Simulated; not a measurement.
# LiLuO2 (I4_1/amd): what size, symmetry and threads cost in G0W0

Aim: time one G0W0 calculation on LiLuO2 (I4_1/amd) in larger cells, without symmetry and on fewer threads.

Program: an electronic-structure code. Level of theory: G0W0 on LDA, plane waves, PAW. Results are calculated unless marked as measured.

In doubt: one-shot GW on d or f shells is unsure, so the values of those runs are not to be relied on.

## (1) Set-up

The structure is tetragonal, space group I4_1/amd (No. 141). Conventional cell: a = 4.310 Å, b = 4.310 Å, c = 9.956 Å, α = 90.00°, β = 90.00°, γ = 90.00°. Nearest to Li lie 4 O at 2.17 Å. Nearest to Lu lie 6 O at 2.17 to 2.23 Å. O has 3 Lu at 2.17 to 2.23 Å and 2 Li at 2.17 Å nearest. Farther neighbours and most contacts between anions are not listed.

The cell and positions are those that the Materials Project relaxed with its own functionals (PBE, PBE+U or r2SCAN), kept fixed. Spin-orbit coupling is left out unless a step names it. The default PAW set here is soft_2. Its files were made with PBE.

## (2) 8 atoms (1×1×1 cells), 4×4×4 mesh

G0W0 replaces the xc potential by the self-energy, built once from these orbitals. Only a window of levels is corrected, while the sums run over the empty bands that the input names.

Input file input.yaml:

```yaml
crystal:
  lattice:
    - [-2.15480753, 2.15480753, 4.97801576]
    - [2.15480753, -2.15480753, 4.97801576]
    - [2.15480753, 2.15480753, -4.97801576]
  atoms:
    - { symbol: Li, position: [0.25, 0.75, 0.5] }
    - { symbol: Li, position: [0.5, 0.5, 0.0] }
    - { symbol: Lu, position: [0.0, 0.0, 0.0] }
    - { symbol: Lu, position: [0.75, 0.25, 0.5] }
    - { symbol: O, position: [0.7761187, 0.7761187, 0.0] }
    - { symbol: O, position: [0.2238813, 0.2238813, 0.0] }
    - { symbol: O, position: [0.5261187, 0.0261187, 0.5] }
    - { symbol: O, position: [0.9738813, 0.4738813, 0.5] }
kpoints:
  mp_grid: { grid: [4, 4, 4] }
hamiltonian:
  xc: lda
scf:
  occupations: { method: fixed }
gw:
  n_empty_bands: 97
  ecut_chi: 60.0
  qp_bands: [v1, c1]
  qp_kpoints: band_edges
  screening: { model: contour_deformation }
```

On the command line:

```sh
$ dft run input.yaml --threads 16 --pin off --max-ram 36864MiB --backend cpu --events-out ev --progress --plain --runs-dir out
```

Numbers of over 12 decimals in the logs are rounded to 6 here.

Log:

```text
Engine: dft, aarch64-unknown-linux-gnu
Pseudopotentials: kind: paw
Pseudopotential: Li, paw, valence charge 3, recommended cutoff 420 eV (normal), Li.paw
Pseudopotential: Lu, paw, valence charge 25, recommended cutoff 420 eV (normal), Lu.paw
Pseudopotential: O, paw, valence charge 6, recommended cutoff 420 eV (normal), O.paw
Functional definition: SPW92
  exchange = slater_x
  correlation = pw_c
Crystal: 8 atoms, lattice volume = 92.456 Å³
Basis set: ecut = 420 eV, 1777 PW (Γ)
Bands: 48, of which v1, the nominal top of the filled ones, is band 40 counted from 1 (39 counted from 0)
Symmetry: 16 space group operations
Space group: I41/amd (ITA 141), of the structure as read, at distance tolerance 4.5e-5 Å
k-points: 13 of 64
Non-local potential: Li, projectors of the file, l = 0: 3, l = 1: 2, l = 2: 1
Non-local potential: Lu, projectors of the file, l = 0: 3, l = 1: 2, l = 2: 2, l = 3: 3
Non-local potential: O, projectors of the file, l = 0: 2, l = 1: 2, l = 2: 1
PAW form: soft (Blöchl's): semilocal exchange-correlation on the pseudo side does not see the compensation charge
PAW frozen core: Lu, regenerated for the run's functional, and the local potential with it (the file was generated under x = pbe(κ = 0.804, μ = 0.219515), c = pbe(β = 0.066725))
PAW frozen core: O, regenerated for the run's functional, and the local potential with it (the file was generated under x = pbe(κ = 0.804, μ = 0.219515), c = pbe(β = 0.066725))
PAW one-centre angular grid: Li, 110 points (default); XC on 64 Gauss nodes
PAW one-centre angular grid: Lu, 590 points (default); XC on 64 Gauss nodes
PAW one-centre angular grid: O, 110 points (default); XC on 64 Gauss nodes
Initial density: superposition of atomic densities (neutral atoms: chi_scale 0, normalization atom), corrected by the library's trained network
Initial wavefunctions: pseudopotential atomic-orbital guess
Functional: x = slater, c = lda
SCF iter   1: F=—  HF=-31624.647077 eV  |F-HF|=—  |Δ(HF+E_count)|=         —  Δρ=1.71e-2  dr2=2.52e-1  ethr=1.77e-3  ⟨swp⟩=5.6  Hψ=2346  notcnv=0  defer=62
preconditioner: auto → Resta (q_TF=auto, 2.663 Å⁻¹)  ε∞=6.6  [insulator: Δε(μ)=3.844 eV  Ē_g=13.857 eV  n_scr=32 (ndim 8)  ℏωp=32.8 eV  f_vac=0.062  ε∞_Penn≈6.6]
SCF iter   2: F=—  HF=-31624.570952 eV  |F-HF|=—  |Δ(HF+E_count)|=   7.61e-2  Δρ=4.53e-3  dr2=6.89e-3  ethr=3.16e-4  ⟨swp⟩=3.5  Hψ=1304  notcnv=0  defer=78
SCF iter   3: F=—  HF=-31624.568303 eV  |F-HF|=—  |Δ(HF+E_count)|=   2.65e-3  Δρ=2.17e-3  dr2=2.17e-3  ethr=8.62e-6  ⟨swp⟩=3.5  Hψ=1521  notcnv=0  defer=78
SCF iter   4: F=—  HF=-31624.567704 eV  |F-HF|=—  |Δ(HF+E_count)|=   5.98e-4  Δρ=1.19e-3  dr2=9.10e-4  ethr=2.72e-6  ⟨swp⟩=3.1  Hψ=1376  notcnv=0  defer=78
SCF iter   5: F=—  HF=-31624.567032 eV  |F-HF|=—  |Δ(HF+E_count)|=   6.72e-4  Δρ=2.95e-4  dr2=8.04e-5  ethr=1.14e-6  ⟨swp⟩=3.0  Hψ=1492  notcnv=0  defer=78
SCF iter   6: F=—  HF=-31624.567025 eV  |F-HF|=—  |Δ(HF+E_count)|=   7.27e-6  Δρ=1.36e-4  dr2=1.01e-5  ethr=1.01e-7  ⟨swp⟩=2.1  Hψ=1105  notcnv=0  defer=74
SCF iter   7: F=—  HF=-31624.567025 eV  |F-HF|=—  |Δ(HF+E_count)|=   4.40e-7  Δρ=5.79e-5  dr2=2.09e-6  ethr=1.26e-8  ⟨swp⟩=2.8  Hψ=1176  notcnv=0  defer=73
SCF iter   8: F=-31624.567024 eV  HF=-31624.567024 eV  |F-HF|=3.04e-8  |Δ(HF+E_count)|=   5.63e-7  Δρ=8.54e-6  dr2=5.22e-8  ethr=1.25e-10  ⟨swp⟩=13.5  Hψ=4187  notcnv=0
SCF 1 converged in 8 iterations: F = -31624.567024 eV  dr2 = 5.22e-8
[...]
NSCF: frozen V_eff on 13 k-points
G₀W₀ screening: q 1/13
[... further progress lines ...]
NSCF: frozen V_eff on 1 k-points
NSCF: frozen V_eff on 1 k-points
SCF converged after 8 iterations
Free energy (F): -31624.567024 eV
Harris-Foulkes:  -31624.567024 eV  (|F-HF|=3.04e-8)
Internal energy: -31624.567024 eV  (E = F + TS)
E sigma→0 (E₀):  -31624.567024 eV
Fermi energy:    9.728906 eV
--- Per-component energies (eV) ---
  E_band       = -124.470050
  E_kinetic    = 1591.409855
  E_local      = -15963.853404  (includes V_loc(G=0)·N_el)
  E_nonlocal   = 1310.495345
  E_hartree    = 6673.529971
  E_xc         = -750.937503
  E_vxc        = -925.479223  (∫ρ·V_xc dr)
  E_paw        = -14900.168726  (= ΣΔE_a)
  E_vpaw       = 515.877939  (= ΣTr[D̂ρ^β])
  E_aug_tail   = 0.009933  (compensation charges beyond the density's cutoff)
  E_ewald      = -9590.077451
  E_core_change = 5.024956  (= ΣΔE_core)
  E_smearing   = -0.000000  (= −TS)
  E_closure    = -0.000000  (closes the sum)
  Σ components = -31624.567024   (vs F -31624.567024, Δ=0.00e0)
--- Band table (eV; the first three rows and the last of 13) ---
  k-point 0: bands = [... 36 lower, 9.0409, 9.4791, 9.7289, 9.7289, 13.6832, 14.0658, 15.8604, 15.8604, ... 4 higher]
  k-point 1: bands = [... 36 lower, 8.6894, 8.7675, 8.9782, 9.3013, 15.0545, 15.6232, 15.8659, 15.9245, ... 4 higher]
  k-point 2: bands = [... 36 lower, 8.3567, 8.3567, 9.0738, 9.0738, 15.6890, 15.6890, 16.6854, 16.6854, ... 4 higher]
  k-point 12: bands = [... 36 lower, 8.9882, 8.9882, 9.6425, 9.6425, 14.4591, 14.4591, 15.0582, 15.0582, ... 4 higher]
--- G₀W₀: contour deformation, 6 samples at zero and on the imaginary axis and 1 off it, 64 q-points, 97 empty bands' worth ---
  eigenvalues of the whole cell's RPA ε∞ on this k-mesh (on a slab, of 1 + 4πα/V) = 3.8914, 3.8914, 3.9499; static W/v taken at q = 0 is 0.255945
  bands read: the sum over 137 bands ends inside a degenerate multiplet in 4 slots, whose members it reads at an even weight; the widest, k=2: bands 137 to 138 (counted from 1) at 1/2 each
  gw.qp_kpoints: band_edges: 9 of 13 stored k-points solved, in 1 pass; an edge of the gap read off the rows below is read off those points alone
    valence top: of the k-points left out ik 11 came nearest to being solved in a further pass, in band 40 (counted from 1, as in the quasiparticle table): it holds the edge there only if its correction is more favourable than any solved in that band by at least 0.567 eV; those differ by 0.263 eV
    conduction bottom: of the k-points left out ik 11 came nearest to being solved in a further pass, in band 41 (counted from 1, as in the quasiparticle table): it holds the edge there only if its correction is more favourable than any solved in that band by at least 1.237 eV; those differ by 0.673 eV
    ik  band        ε_KS         Σx   Σc(E_QP)       V_xc       Z   E_QP_lin       E_QP  E_QP is
     0    40      9.7289   -43.3666     6.1657   -35.5639  0.7712     8.0566     8.0919  root
     0    41     13.6832    -7.8086    -3.8308   -12.6889  0.8379    14.7417    14.7327  root
     1    40      9.3013   -44.0956     6.2327   -36.0315  0.7675     7.4224     7.4699  root
     1    41     15.0545    -8.1371    -3.8731   -13.2408  0.8292    16.2992    16.2851  root
     3    40      9.6258   -43.3420     6.1938   -35.4922  0.7709     7.9331     7.9698  root
     3    41     14.6528    -8.3786    -3.8053   -13.3740  0.8302    15.8554    15.8429  root
     5    40      9.5346   -43.4028     6.2348   -35.4900  0.7706     7.8183     7.8565  root
     5    41     15.2158   -10.7624    -3.9943   -16.4791  0.8208    16.9685    16.9382  root
     6    40      9.2602   -44.1625     6.2672   -36.0539  0.7669     7.3701     7.4187  root
     6    41     15.0806    -9.6689    -3.9018   -15.2008  0.8216    16.7371    16.7107  root
     8    40      9.6854   -42.8977     6.1429   -35.1464  0.7712     8.0430     8.0771  root
     8    41     14.3329    -8.4644    -4.1086   -14.1554  0.8347    15.9379    15.9152  root
     9    40      9.5679   -43.0260     6.1877   -35.1959  0.7710     7.8893     7.9255  root
     9    41     14.6277    -9.8889    -3.8654   -15.3365  0.8272    16.2329    16.2098  root
    10    40      9.5384   -43.4308     6.2374   -35.5145  0.7706     7.8212     7.8595  root
    10    41     15.1235   -10.2342    -4.0206   -15.9240  0.8243    16.8205    16.7927  root
    12    40      9.6425   -42.4215     6.1210   -34.7221  0.7712     8.0312     8.0641  root
    12    41     14.4591   -10.6177    -3.6528   -15.8331  0.8244    16.0435    16.0216  root
```

Wall time 22 s (16 threads of Arm Neoverse N1, shared host); peak memory 0.95 GiB; 4.5 min of CPU time.

Numbers from this step:

| Property | Result |
| --- | --- |
| bands summed | 137 |
| RPA ε∞ on this mesh (eigenvalues) | 3.891, 3.891, 3.950 |
| plane waves in the screening matrix | 103 |
| q-points in the mesh | 64 |
| G0W0 gap on the mesh | 6.641 eV |
| k of the valence top | 0, 0, 0 |
| k of the conduction bottom | 0, 0, 0 |
| starting gap on the mesh | 3.954 eV |
| Z at the valence top | 0.7712 |
| Z at the conduction bottom | 0.8379 |
| least direct G0W0 gap on the computed points | 6.641 eV |

The gap on the mesh goes from 3.95 eV to 6.64 eV, a correction of +2.69 eV. Between the two edge states, bare exchange in place of the xc potential would open the gap by 12.68 eV, and correlation takes back 10.00 eV.

## (3) No symmetry, 4×4×4 mesh

Edit input.yaml of step 2 so:

```diff
@@ -14,2 +14,3 @@
     - { symbol: O, position: [0.9738813, 0.4738813, 0.5] }
+  symmetry: { detect: false }
 kpoints:
```

Log:

```text
[...]
Crystal: 8 atoms, lattice volume = 92.456 Å³
Basis set: ecut = 420 eV, 1777 PW (Γ)
Bands: 48, of which v1, the nominal top of the filled ones, is band 40 counted from 1 (39 counted from 0)
Symmetry: 1 space group operations
k-points: 36 of 64 (time reversal used)
[...]
6    41     14.6527    -8.3786    -3.8053   -13.3740  0.8302    15.8554    15.8429  root
[...]
32    40      9.5679   -43.0262     6.1877   -35.1960  0.7710     7.8892     7.9254  root
    32    41     14.6277    -9.8889    -3.8654   -15.3365  0.8272    16.2330    16.2098  root
    35    40      9.6424   -42.4216     6.1210   -34.7222  0.7712     8.0311     8.0640  root
    35    41     14.4591   -10.6177    -3.6528   -15.8331  0.8244    16.0435    16.0216  root
[key lines of the parts left out:]
SCF converged after 8 iterations
Free energy (F): -31624.567024 eV
Fermi energy:    9.728850 eV
```

Wall time 2.2 min (16 threads); peak memory 1.8 GiB; 27 min of CPU time.

This step gave:

```yaml
bands_summed: 137
rpa_eps_infinity_on_this_mesh_eigenvalues: 3.891, 3.891, 3.950
plane_waves_in_the_screening_matrix: 103
g0w0_gap_on_the_mesh: 6.641 eV
k_of_the_valence_top: 0, 0, 0
k_of_the_conduction_bottom: 0, 0, 0
starting_gap_on_the_mesh: 3.954 eV
least_direct_g0w0_gap_on_the_computed_points: 6.641 eV
```

Against the run with 4×4×4 mesh, 97 empty bands, screening to 60 eV, the gap moves by +0.0001 eV.

## (4) 1 thread, 4×4×4 mesh

Edit input.yaml of step 3 so:

```diff
@@ -14,3 +14,2 @@
     - { symbol: O, position: [0.9738813, 0.4738813, 0.5] }
-  symmetry: { detect: false }
 kpoints:
```

On the command line:

```sh
$ dft run input.yaml --threads 1 --pin off --max-ram 36864MiB --backend cpu --events-out ev --progress --plain --runs-dir out
```

Log:

```text
[...]
Crystal: 8 atoms, lattice volume = 92.456 Å³
Basis set: ecut = 420 eV, 1777 PW (Γ)
Bands: 48, of which v1, the nominal top of the filled ones, is band 40 counted from 1 (39 counted from 0)
Symmetry: 16 space group operations
[...]
k-points: 13 of 64
[...]
5    41     15.2158   -10.7624    -3.9943   -16.4791  0.8208    16.9685    16.9382  root
[...]
10    40      9.5384   -43.4308     6.2374   -35.5145  0.7706     7.8212     7.8595  root
    10    41     15.1235   -10.2342    -4.0206   -15.9240  0.8243    16.8205    16.7927  root
    12    40      9.6425   -42.4215     6.1210   -34.7221  0.7712     8.0312     8.0641  root
    12    41     14.4591   -10.6177    -3.6528   -15.8331  0.8244    16.0435    16.0216  root
[key lines of the parts left out:]
SCF converged after 8 iterations
Free energy (F): -31624.567024 eV
Fermi energy:    9.728906 eV
```

It took 3.9 min on 1 thread; peak memory 0.42 GiB.

(Unchanged from step 3.)

Against the run with 4×4×4 mesh, 97 empty bands, screening to 60 eV, the gap moves by +0.000 eV.

## (5) 2 threads, 4×4×4 mesh

input.yaml is that of step 4.

On the command line:

```sh
$ dft run input.yaml --threads 2 --pin off --max-ram 36864MiB --backend cpu --events-out ev --progress --plain --runs-dir out
```

Log:

```text
[...]
Crystal: 8 atoms, lattice volume = 92.456 Å³
Basis set: ecut = 420 eV, 1777 PW (Γ)
Bands: 48, of which v1, the nominal top of the filled ones, is band 40 counted from 1 (39 counted from 0)
Symmetry: 16 space group operations
[...]
k-points: 13 of 64
[...]
5    41     15.2158   -10.7624    -3.9943   -16.4791  0.8208    16.9685    16.9382  root
[...]
10    40      9.5384   -43.4308     6.2374   -35.5145  0.7706     7.8212     7.8595  root
    10    41     15.1235   -10.2342    -4.0206   -15.9240  0.8243    16.8205    16.7927  root
    12    40      9.6425   -42.4215     6.1210   -34.7221  0.7712     8.0312     8.0641  root
    12    41     14.4591   -10.6177    -3.6528   -15.8331  0.8244    16.0435    16.0216  root
[key lines of the parts left out:]
SCF converged after 8 iterations
Free energy (F): -31624.567024 eV
Fermi energy:    9.728906 eV
```

Wall time 2 min (2 threads); peak memory 0.43 GiB.

Numbers from this step:

* bands summed: 137
* RPA ε∞ on this mesh (eigenvalues): 3.891, 3.891, 3.950
* plane waves in the screening matrix: 103
* G0W0 gap on the mesh: 6.641 eV
* k of the valence top: 0, 0, 0
* k of the conduction bottom: 0, 0, 0
* starting gap on the mesh: 3.954 eV
* least direct G0W0 gap on the computed points: 6.641 eV

Against the run with 4×4×4 mesh, 97 empty bands, screening to 60 eV, the gap moves by +0.000 eV.

## (6) 4 threads, 4×4×4 mesh

input.yaml is that of step 5.

On the command line:

```sh
$ dft run input.yaml --threads 4 --pin off --max-ram 36864MiB --backend cpu --events-out ev --progress --plain --runs-dir out
```

Log:

```text
[...]
Crystal: 8 atoms, lattice volume = 92.456 Å³
Basis set: ecut = 420 eV, 1777 PW (Γ)
Bands: 48, of which v1, the nominal top of the filled ones, is band 40 counted from 1 (39 counted from 0)
Symmetry: 16 space group operations
[...]
k-points: 13 of 64
[...]
5    41     15.2158   -10.7624    -3.9943   -16.4791  0.8208    16.9685    16.9382  root
[...]
10    40      9.5384   -43.4308     6.2374   -35.5145  0.7706     7.8212     7.8595  root
    10    41     15.1235   -10.2342    -4.0206   -15.9240  0.8243    16.8205    16.7927  root
    12    40      9.6425   -42.4215     6.1210   -34.7221  0.7712     8.0312     8.0641  root
    12    41     14.4591   -10.6177    -3.6528   -15.8331  0.8244    16.0435    16.0216  root
[key lines of the parts left out:]
SCF converged after 8 iterations
Free energy (F): -31624.567024 eV
Fermi energy:    9.728906 eV
```

Elapsed: 64 s, on 4 threads; peak memory 0.52 GiB; 4 min of CPU time.

(Unchanged from step 3.)

Against the run with 4×4×4 mesh, 97 empty bands, screening to 60 eV, the gap moves by +0.000 eV.

## (7) 8 threads, 4×4×4 mesh

input.yaml is that of step 6.

On the command line:

```sh
$ dft run input.yaml --threads 8 --pin off --max-ram 36864MiB --backend cpu --events-out ev --progress --plain --runs-dir out
```

Log:

```text
[...]
Crystal: 8 atoms, lattice volume = 92.456 Å³
Basis set: ecut = 420 eV, 1777 PW (Γ)
Bands: 48, of which v1, the nominal top of the filled ones, is band 40 counted from 1 (39 counted from 0)
Symmetry: 16 space group operations
[...]
k-points: 13 of 64
[...]
5    41     15.2158   -10.7624    -3.9943   -16.4791  0.8208    16.9685    16.9382  root
[...]
10    40      9.5384   -43.4308     6.2374   -35.5145  0.7706     7.8212     7.8595  root
    10    41     15.1235   -10.2342    -4.0206   -15.9240  0.8243    16.8205    16.7927  root
    12    40      9.6425   -42.4215     6.1210   -34.7221  0.7712     8.0312     8.0641  root
    12    41     14.4591   -10.6177    -3.6528   -15.8331  0.8244    16.0435    16.0216  root
[key lines of the parts left out:]
SCF converged after 8 iterations
Free energy (F): -31624.567024 eV
Fermi energy:    9.728906 eV
```

Wall time 34 s (8 threads); peak memory 0.72 GiB; 4.1 min of CPU time.

(Unchanged from step 3.)

Against the run with 4×4×4 mesh, 97 empty bands, screening to 60 eV, the gap moves by +0.000 eV.

## (8) 16 atoms (2×1×1 cells), 2×4×4 mesh

Input file input.yaml:

```yaml
crystal:
  lattice:
    - [-4.30961506, 4.30961506, 9.95603152]
    - [2.15480753, -2.15480753, 4.97801576]
    - [2.15480753, 2.15480753, -4.97801576]
  atoms:
    - { symbol: Li, position: [0.125, 0.75, 0.5] }
    - { symbol: Li, position: [0.25, 0.5, 0.0] }
    - { symbol: Lu, position: [0.0, 0.0, 0.0] }
    - { symbol: Lu, position: [0.375, 0.25, 0.5] }
    - { symbol: O, position: [0.38805935, 0.7761187, 0.0] }
    - { symbol: O, position: [0.11194065, 0.2238813, 0.0] }
    - { symbol: O, position: [0.26305935, 0.0261187, 0.5] }
    - { symbol: O, position: [0.48694065, 0.4738813, 0.5] }
    - { symbol: Li, position: [0.625, 0.75, 0.5] }
    - { symbol: Li, position: [0.75, 0.5, 0.0] }
    - { symbol: Lu, position: [0.5, 0.0, 0.0] }
    - { symbol: Lu, position: [0.875, 0.25, 0.5] }
    - { symbol: O, position: [0.88805935, 0.7761187, 0.0] }
    - { symbol: O, position: [0.61194065, 0.2238813, 0.0] }
    - { symbol: O, position: [0.76305935, 0.0261187, 0.5] }
    - { symbol: O, position: [0.98694065, 0.4738813, 0.5] }
kpoints:
  mp_grid: { grid: [2, 4, 4] }
hamiltonian:
  xc: lda
scf:
  occupations: { method: fixed }
gw:
  n_empty_bands: 194
  ecut_chi: 60.0
  qp_bands: [v1, c1]
  qp_kpoints: band_edges
  screening: { model: contour_deformation }
```

On the command line:

```sh
$ dft run input.yaml --threads 16 --pin off --max-ram 36864MiB --backend cpu --events-out ev --progress --plain --runs-dir out
```

Log:

```text
[...]
Crystal: 16 atoms, lattice volume = 184.911 Å³
Basis set: ecut = 420 eV, 3587 PW (Γ)
Bands: 96, of which v1, the nominal top of the filled ones, is band 80 counted from 1 (79 counted from 0)
Symmetry: 8 space group operations
[...]
k-points: 14 of 32
[...]
3    81     14.6527    -8.3786    -3.8053   -13.3740  0.8302    15.8554    15.8429  root
[...]
12    80      9.6853   -42.8988     6.1431   -35.1473  0.7712     8.0427     8.0768  root
    12    81     14.3329    -8.4644    -4.1083   -14.1554  0.8347    15.9383    15.9156  root
    13    80      9.5678   -43.0274     6.1877   -35.1970  0.7710     7.8889     7.9252  root
    13    81     14.6277    -9.8889    -3.8656   -15.3365  0.8272    16.2328    16.2096  root
[key lines of the parts left out:]
SCF converged after 9 iterations
Free energy (F): -63249.134048 eV
Fermi energy:    9.728820 eV
```

It took 2.2 min on 16 threads; peak memory 3.1 GiB.

Numbers from this step:

| Item | Value |
| --- | --- |
| bands summed | 274 |
| RPA ε∞ on this mesh (eigenvalues) | 3.891, 3.891, 3.950 |
| plane waves in the screening matrix | 201 |
| G0W0 gap on the mesh | 6.641 eV |
| k of the valence top | 0, 0, 0 |
| k of the conduction bottom | 0, 0, 0 |
| starting gap on the mesh | 3.954 eV |
| least direct G0W0 gap on the computed points | 6.641 eV |

The gap on the mesh goes from 3.95 eV to 6.64 eV, a correction of +2.69 eV. Between the two edge states, bare exchange in place of the xc potential would open the gap by 12.68 eV, and correlation takes back 10.00 eV.

(Part 1 of 2 ends here.)

[Paths, hosts, dates, memory and timing lines, banners, echoed tables and standing remarks are left out of the program output.]

[Logs are printed without paths, hosts, clocks, repeated set-up lines and the standing remarks that a program may print on its own settings, such as how far it seeks lower states.]

[Runs of the session that timed out or met a known fault of the program may be left out.]

[Cells called generated may have been cut or substituted from an entry of the Crystallography Open Database or the Materials Project.]

[Hosts, paths, dates, database ids (printed as entryN), source tags and the programs' standing remarks are cut or masked in the printed files.]
